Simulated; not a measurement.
Records of electronic-structure calculations.

```cif
data_inte
_symmetry_space_group_name_H-M 'Fm-3m'
_symmetry_Int_Tables_number 225
_cell_length_a 6.1568
_cell_length_b 6.1568
_cell_length_c 6.1568
_cell_angle_alpha 90.000
_cell_angle_beta 90.000
_cell_angle_gamma 90.000
_cell_volume 233.38
loop_
_atom_site_label
_atom_site_type_symbol
_atom_site_symmetry_multiplicity
_atom_site_Wyckoff_symbol
_atom_site_fract_x
_atom_site_fract_y
_atom_site_fract_z
_atom_site_occupancy
In1 In 4 a 0.00000 0.00000 0.00000 1
Te1 Te 4 b 0.50000 0.00000 0.00000 1
_calc_subject 'Lattice dynamics of InTe (Fm-3m)'
_calc_method 'DFT PBEsol, scalar-relativistic, plane waves, PAW; PAW set soft_1'
_calc_program 'unnamed code'
_calc_settings_of_one_run 'cutoff 420 eV, 12×12×12 k-mesh, 4×4×4 q-mesh, Methfessel-Paxton occupations, smearing width 0.2 eV, PAW set soft 1'
_calc_cost '4 runs, 4.7 min in all on 4 threads of Intel Xeon Platinum 8488C (Sapphire Rapids), shared host (the runs of this entry)'
_calc_notes 'The program’s warnings: eigensolver not converged. With no gap, or one that is small against the smearing, the frequencies hang on the k mesh and the smearing, most of all near Kohn anomalies. The phonon runs are without spin polarisation, although the cell has an odd electron count. Spin-orbit coupling is left out, which can matter for the heavy elements here. The PAW files were made for PBE and serve the other functionals too. A phonon run warned that its eigensolver left some bands unconverged in a pass. These are harmonic frequencies at zero temperature: anharmonic shifts, linewidths and thermal expansion are left out.'
_calc_space_group_after_relaxation_within_0p01_a 'Fm-3m'
_calc_volume_per_atom '29.2 Å³'
_calc_electronic_character 'no gap on this mesh'
_calc_highest_optical_mode_at_the_zone_centre_no_lo_to_term '91.4 cm⁻¹'
_calc_lowest_optical_zone_centre_mode '91.4 cm⁻¹'
_calc_lowest_mode_on_the_q_mesh_acoustic_modes_at_gamma_apart '30.9 cm⁻¹'
_calc_highest_frequency_on_the_path_or_at_a_solved_wavevector '125 cm⁻¹'
_calc_zero_point_energy_per_atom '15.4 meV'
_calc_heat_capacity_at_300_k '24.6 J/(mol atoms K)'
_calc_vibrational_entropy_at_300_k '49.8 J/(mol atoms K)'
_calc_debye_temperature_second_moment '161 K'
_calc_imaginary_modes_on_the_4x4x4_q_mesh 'none'
```

[Logs are printed without paths, hosts, clocks, repeated set-up lines and the standing remarks that a program may print on its own settings, such as how far it seeks lower states.]

[Hosts, paths, dates, database ids (printed as entryN), source tags and the programs' standing remarks are cut or masked in the printed files.]
